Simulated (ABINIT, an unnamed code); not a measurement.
# LiBr (Fm-3m): Raman and infrared activity, part 3 of 3

Which lines does LiBr (Fm-3m) show in Raman and infrared spectra?

ABINIT 10.8.3; DFT LDA, scalar-relativistic, plane waves, PseudoDojo norm-conserving pseudopotentials.

So far. Step 5 (Zone-centre response): The acoustic modes at Γ come out as far as 0.1 cm⁻¹ from zero, where they should vanish, a small numerical error; the Born charges miss their sum rule by 5.4e-4 e, which is good. Step 6 (Modes with the sum rule): The rule moves no optical mode by more than 0.1 cm⁻¹.

## 8. A second program

The same cell, potentials and cutoff go through another code, on another k mesh. Its k mesh is centred on Γ.

This step: DFT LDA, scalar-relativistic, plane waves, PseudoDojo norm-conserving pseudopotentials (unnamed code).

The input, input.yaml:

```yaml
crystal:
  lattice:
    - [0.0, 2.6547996918, 2.6547996918]
    - [2.6547996918, 0.0, 2.6547996918]
    - [2.6547996918, 2.6547996918, 0.0]
  atoms:
    - { symbol: Li, position: [0.0, 0.0, 0.0] }
    - { symbol: Br, position: [0.5, 0.5, 0.5] }
kpoints:
  mp_grid: { grid: [8, 8, 8] }
hamiltonian:
  xc: lda
  pseudopotentials: { kind: nc, accuracy: standard }
scf:
  occupations: { method: fixed }
output:
  eigenvalues: true
basis:
  ecutwfc: 897.976
phonons:
  method: dfpt
  dielectric: true
  rigid_motions: translations
  raman: true
```

Launch:

```console
$ dft run input.yaml --threads 2 --pin off --max-ram 4096MiB --backend cpu --events-out ev --progress --plain --runs-dir out
```

Output:

```text
Warning: basis.ecutwfc = 897.976 eV is below the records' recommended 1006.821291 eV, and the density's cutoff is lower with it unless basis.ecutrho_ratio is high enough to keep the records' density cutoff: compare with a run at a higher cutoff
Engine: dft, x86_64-unknown-linux-gnu
Pseudopotentials: kind: nc
Pseudopotential: Li, nc, valence charge 3, recommended cutoff 1006.821291 eV (normal), Li.nc.paw (PseudoDojo's, or run here from an input of PseudoDojo's; its table is named by hamiltonian.pseudopotentials.accuracy)
Pseudopotential: Br, nc, valence charge 7, recommended cutoff 598.650497 eV (normal), Br.nc.paw (PseudoDojo's, or run here from an input of PseudoDojo's; its table is named by hamiltonian.pseudopotentials.accuracy)
Functional definition: SPW92
  exchange = slater_x
  correlation = pw_c
Crystal: 2 atoms, lattice volume = 37.422 Å³
Basis set: ecut = 897.976 eV, 2277 PW (Γ), exchange–correlation on 80×80×80 points (8 copies of the dense FFT grid, shifted against one another)
Bands: 9, of which v1, the nominal top of the filled ones, is band 5 counted from 1 (4 counted from 0)
Symmetry: 48 space group operations
k-points: 59 of 512 (irreducible under 8 space group operations, time reversal used)
Non-local potential: Li, projectors of the file, l = 0: 2, l = 1: 2
Non-local potential: Br, projectors of the file, l = 0: 2, l = 1: 2, l = 2: 2
Initial density: superposition of atomic densities (chi_scale 0.1, normalization cell, long waves kept (reshape's long-wave potential 0.00 eV rms))
Initial wavefunctions: pseudopotential atomic-orbital guess
Functional: x = slater, c = lda
SCF iter   1: F=—  HF=-626.416234 eV  |F-HF|=—  |Δ(HF+E_count)|=         —  Δρ=2.99e-2  dr2=2.03e-1  ethr=3.10e-3  ⟨swp⟩=4.3  Hψ=3337  notcnv=0  defer=95
preconditioner: auto → none  [insulator: Δε(μ)=4.891 eV  Ē_g=13.055 eV  n_scr=8 (ndim 8)  ℏωp=17.2 eV  f_vac=0.000  ε∞_Penn≈2.7]
SCF iter   2: F=—  HF=-626.310494 eV  |F-HF|=—  |Δ(HF+E_count)|=   1.06e-1  Δρ=1.14e-2  dr2=3.21e-2  ethr=2.03e-3  ⟨swp⟩=2.0  Hψ=1115  notcnv=0  defer=112
SCF iter   3: F=—  HF=-626.293736 eV  |F-HF|=—  |Δ(HF+E_count)|=   1.68e-2  Δρ=1.95e-3  dr2=9.03e-4  ethr=3.21e-4  ⟨swp⟩=2.1  Hψ=958  notcnv=0  defer=113
SCF iter   4: F=—  HF=-626.293478 eV  |F-HF|=—  |Δ(HF+E_count)|=   2.58e-4  Δρ=7.50e-4  dr2=3.96e-5  ethr=9.03e-6  ⟨swp⟩=3.3  Hψ=951  notcnv=0  defer=115
SCF iter   5: F=—  HF=-626.293480 eV  |F-HF|=—  |Δ(HF+E_count)|=   2.36e-6  Δρ=1.92e-5  dr2=5.45e-8  ethr=3.96e-7  ⟨swp⟩=1.1  Hψ=543  notcnv=0  defer=111
SCF iter   6: F=—  HF=-626.293483 eV  |F-HF|=—  |Δ(HF+E_count)|=   3.16e-6  Δρ=2.52e-6  dr2=1.00e-9  ethr=5.45e-10  ⟨swp⟩=2.1  Hψ=816  notcnv=0  defer=39
SCF iter   7: F=-626.293483 eV  HF=-626.293483 eV  |F-HF|=7.84e-12  |Δ(HF+E_count)|=  6.34e-10  Δρ=6.07e-7  dr2=4.08e-11  ethr=1.00e-12  ⟨swp⟩=9.1  Hψ=3440  notcnv=0
SCF 1 converged in 7 iterations: F = -626.293483 eV  dr2 = 4.08e-11
DFPT response loops at Γ: preconditioner auto → none (the input reference at scf.mixing.eps_inf says where Resta's filter doesn't serve); β = 0.50; Broyden in place of MSR1
── the response to a field inside a basis, on 10×10×10 k-points: an SCF that follows is theirs, and a resumed run solves both again ──
Bands: 6, of which v1, the nominal top of the filled ones, is band 5 counted from 1 (4 counted from 0)
k-points: 110 of 1000 (irreducible under 12 space group operations)
Initial density: handed on by an earlier stage of this run
Initial wavefunctions: pseudopotential atomic-orbital guess (no wavefunctions were taken with the density)
Eigensolver: Dense (110 Hₖ)
SCF iter   1: F=—  HF=-626.294044 eV  |F-HF|=—  |Δ(HF+E_count)|=         —  Δρ=2.43e-4  dr2=1.87e-6  ethr=1.00e-1
preconditioner: auto → none  [insulator: Δε(μ)=5.263 eV  Ē_g=11.270 eV  n_scr=8 (ndim 8)  ℏωp=17.2 eV  f_vac=0.000  ε∞_Penn≈3.3]
SCF iter   2: F=—  HF=-626.294044 eV  |F-HF|=—  |Δ(HF+E_count)|=   3.27e-7  Δρ=1.12e-4  dr2=3.70e-7  ethr=1.87e-8
SCF iter   3: F=—  HF=-626.294044 eV  |F-HF|=—  |Δ(HF+E_count)|=   4.08e-8  Δρ=4.03e-6  dr2=5.79e-10  ethr=3.70e-9
SCF iter   4: F=-626.294044 eV  HF=-626.294044 eV  |F-HF|=1.86e-11  |Δ(HF+E_count)|=  3.28e-10  Δρ=2.28e-7  dr2=2.44e-11  ethr=5.79e-12
SCF 1 converged in 4 iterations: F = -626.294044 eV  dr2 = 2.44e-11
DFPT response loops at Γ: mixed as the last ones told, above
DFPT response loops at Γ: mixed as the last ones told, above
SCF converged after 7 iterations
Free energy (F): -626.293483 eV
Harris-Foulkes:  -626.293483 eV  (|F-HF|=7.84e-12)
Internal energy: -626.293483 eV  (E = F + TS)
E sigma→0 (E₀):  -626.293483 eV
Fermi energy:    2.747858 eV
--- Per-component energies (eV) ---
  E_band       = -94.949817
  E_kinetic    = 260.031794
  E_local      = -300.929837  (includes V_loc(G=0)·N_el)
  E_nonlocal   = -59.089320
  E_hartree    = 81.714015
  E_xc         = -185.367085
  E_vxc        = -158.390476  (∫ρ·V_xc dr)
  E_ewald      = -422.653050
  E_smearing   = -0.000000  (= −TS)
  E_closure    = -0.000000  (closes the sum)
  Σ components = -626.293483   (vs F -626.293483, Δ=0.00e0)
--- Band table (eV; the first three rows and the last of 59) ---
  k-point 0: bands = ["-40.4390", "-11.1417", "2.7479", "2.7479", "2.7479", "7.8997", "13.2164", "13.2164", "13.2164"]
  k-point 1: bands = ["-40.4388", "-11.0614", "2.0507", "2.6962", "2.6962", "8.4450", "12.4779", "13.0641", "13.0641"]
  k-point 2: bands = ["-40.4379", "-10.8560", "0.7657", "2.5803", "2.5803", "8.7421", "11.8563", "11.8563", "12.7653"]
  k-point 58: bands = ["-40.4361", "-10.2772", "0.1403", "0.1403", "1.3785", "10.9996", "11.2788", "12.3276", "12.3276"]
--- Phonons (Γ-DFPT): 2 representative perturbations + reference, on 59 of 512 k-points (Σ response iterations 7) ---
  k mesh reduced under 8 symmetry operations, with k and −k counted as one. Each operation leaves every solved perturbation unchanged. A smaller set is not considered because the run solves the response to a homogeneous field
  ASR residual: 4.147e-4 → 0.000e0 eV/Å²; symmetrization residual: 1.444e-6 eV/Å²
  ASR residual per site (eV/Å²): 4.15e-4 1.95e-4
  Γ frequencies (cm⁻¹): 0.00 0.00 0.00 196.33 196.33 196.33
  ε∞ (high-frequency dielectric tensor):
        3.692017     0.000000    -0.000000
        0.000000     3.692017     0.000000
       -0.000000     0.000000     3.692017
  ε⁰ (static dielectric tensor: ions relaxed, cell fixed):
       11.562679     0.000000    -0.000000
        0.000000    11.562679    -0.000000
       -0.000000    -0.000000    11.562679
  ε⁰ − ε∞ (ionic part):
        7.870662     0.000000    -0.000000
        0.000000     7.870662    -0.000000
       -0.000000    -0.000000     7.870662
  softest optical mode at Γ: 196.33 cm⁻¹; the repairs (sum rule, projections) moved no ω² at Γ by more than (4.07 cm⁻¹)²
  Born effective charges Z* (e; rows j = field, columns β = displacement):
    site 0:
         1.21375    0.00000   -0.00000
         0.00000    1.21375   -0.00000
        -0.00000   -0.00000    1.21375
    site 1:
        -1.21375   -0.00000    0.00000
        -0.00000   -1.21375    0.00000
         0.00000    0.00000   -1.21375
  Z* charge neutrality: 1.129e-4 e pre-enforcement
  solved inside a basis spanned on kpoints, on 10×10×10 k-points: ε∞ is read to err by 8.1e-3, Z* by 7.5e-3 e (field_mesh: kpoints solves on kpoints); Z* is corrected for what the basis lacks
  Raman tensors (in the event stream and the table raman_tensors.tsv): an entry may err by 8.2e-4 Å², one of the second-order susceptibility by 2.2e-20 pm/V (basis, points and sum rule); their sum over the sites missed zero by 3.035e-21 Å² ahead of its enforcement
  optical modes at Γ without the LO–TO term, one row a degenerate level:
      ω (cm⁻¹)  modes    IR ((D/Å)²/amu)  static Raman (Å⁴/amu)  depolarisation
        196.33      3            15.9680                 0.0000               —
  optical modes at Γ + LO–TO along q̂ = [1.0000, 0.0000, 0.0000]:
      ω (cm⁻¹)  modes    IR ((D/Å)²/amu)  static Raman (Å⁴/amu)  depolarisation
        196.33      2            10.6454                 0.0000               —
        347.44      1             5.3227                 0.0000               —
  optical modes at Γ + LO–TO along q̂ = [0.0000, 1.0000, 0.0000]:
      ω (cm⁻¹)  modes    IR ((D/Å)²/amu)  static Raman (Å⁴/amu)  depolarisation
        196.33      2            10.6454                 0.0000               —
        347.44      1             5.3227                 0.0000               —
  optical modes at Γ + LO–TO along q̂ = [0.0000, 0.0000, 1.0000]:
      ω (cm⁻¹)  modes    IR ((D/Å)²/amu)  static Raman (Å⁴/amu)  depolarisation
        196.33      2            10.6454                 0.0000               —
        347.44      1             5.3227                 0.0000               —
```

It took 79 s on 2 threads of Intel Xeon at 2.70GHz, shared host; peak memory 0.71 GiB; 2.5 min of CPU time.

Read from the output:

* sum-rule residual before enforcement: 4.15e-4 eV/Å²
* miss of the charge sum rule: 1.13e-4 e
* estimated error of the dielectric tensor: 0.008114
* estimated error of the Born charges: 0.007456 e
* mean static dielectric constant: 11.56

Transverse modes. Infrared lines, with heights relative to the strongest:

```csv
position (cm⁻¹),label,"IR intensity ((D/Å)²/amu), degenerate modes summed, relative"
196,T1u,100
```

## 9. The two compared: ABINIT PseudoDojo and the unnamed code, PseudoDojo

Worked out from the results:

| Property | Result |
| --- | --- |
| root-mean-square difference | 0.01 cm⁻¹ |
| largest difference | 0.01 cm⁻¹ |

Frequencies side by side, by row:

```csv
q (reciprocal lattice),mode,ABINIT PseudoDojo (cm⁻¹),"unnamed code, PseudoDojo (cm⁻¹)"
0 0 0,1,0,0
0 0 0,2,0,0
0 0 0,3,0,0
0 0 0,4,196.3,196.3
0 0 0,5,196.3,196.3
0 0 0,6,196.3,196.3
```

The two runs side by side. Further quantities:

```csv
quantity,ABINIT PseudoDojo,"unnamed code, PseudoDojo"
mean ε∞,3.692,3.692
"largest Born charge in size (e; the first before, the second after the charge sum rule)",1.214,1.214
summed IR intensity ((D/Å)²/amu),15.97,15.97
summed Raman activity (Å⁴/amu),0,0
```

At the zone centre the largest difference (acoustic modes at Γ apart) is 0.005 % of the highest mode.

## 10. What came out

- space group after relaxation: Fm-3m
- volume per atom: 18.7 Å³
- highest optical zone-centre mode (no LO-TO term): 196.3 cm⁻¹
- highest mode moved by the LO-TO term: 347.4 cm⁻¹
- mean high-frequency dielectric constant: 3.69
- largest Born charge in size (third of the trace): 1.21 e
- mean static dielectric constant: 11.6
- imaginary optical modes at the zone centre (no q mesh in this session): none
- largest difference from the unnamed code, PseudoDojo: 0.01 cm⁻¹

No mode is Raman active in this structure; the strongest infrared line lies at 196 cm⁻¹. At the LDA level the optical modes of LiBr (Fm-3m) at the zone centre (no LO-TO term) lie at 196 cm⁻¹. Along the directions run, the highest mode that the macroscopic field moves lies at 347 cm⁻¹. Lattice motion raises the mean dielectric constant from 3.692 to 11.56. The Born charge of Li is 1.214 e against a formal charge of +1, somewhat above it. The Lyddane-Sachs-Teller relation holds: (ωLO/ωTO)² is 3.13 and ε₀/ε∞ is 3.13. ABINIT PseudoDojo and the unnamed code, PseudoDojo agree to 0.01 cm⁻¹ (0.005 % of the highest mode compared) on all solved modes but the acoustic ones at Γ, without the LO-TO term. These are harmonic frequencies at zero temperature: anharmonic shifts and linewidths and thermal expansion are left out. The unnamed code warns that the cutoff lies 11 % under the one recommended for these files; agreement at one cutoff is not convergence.

[Host names and launcher messages were left out of these logs when they were recorded.]

[Logs are printed without paths, hosts, clocks, repeated set-up lines and the standing remarks that a program may print on its own settings, such as how far it seeks lower states.]

[Hosts, paths, dates, database ids (printed as entryN), source tags and the programs' standing remarks are cut or masked in the printed files.]
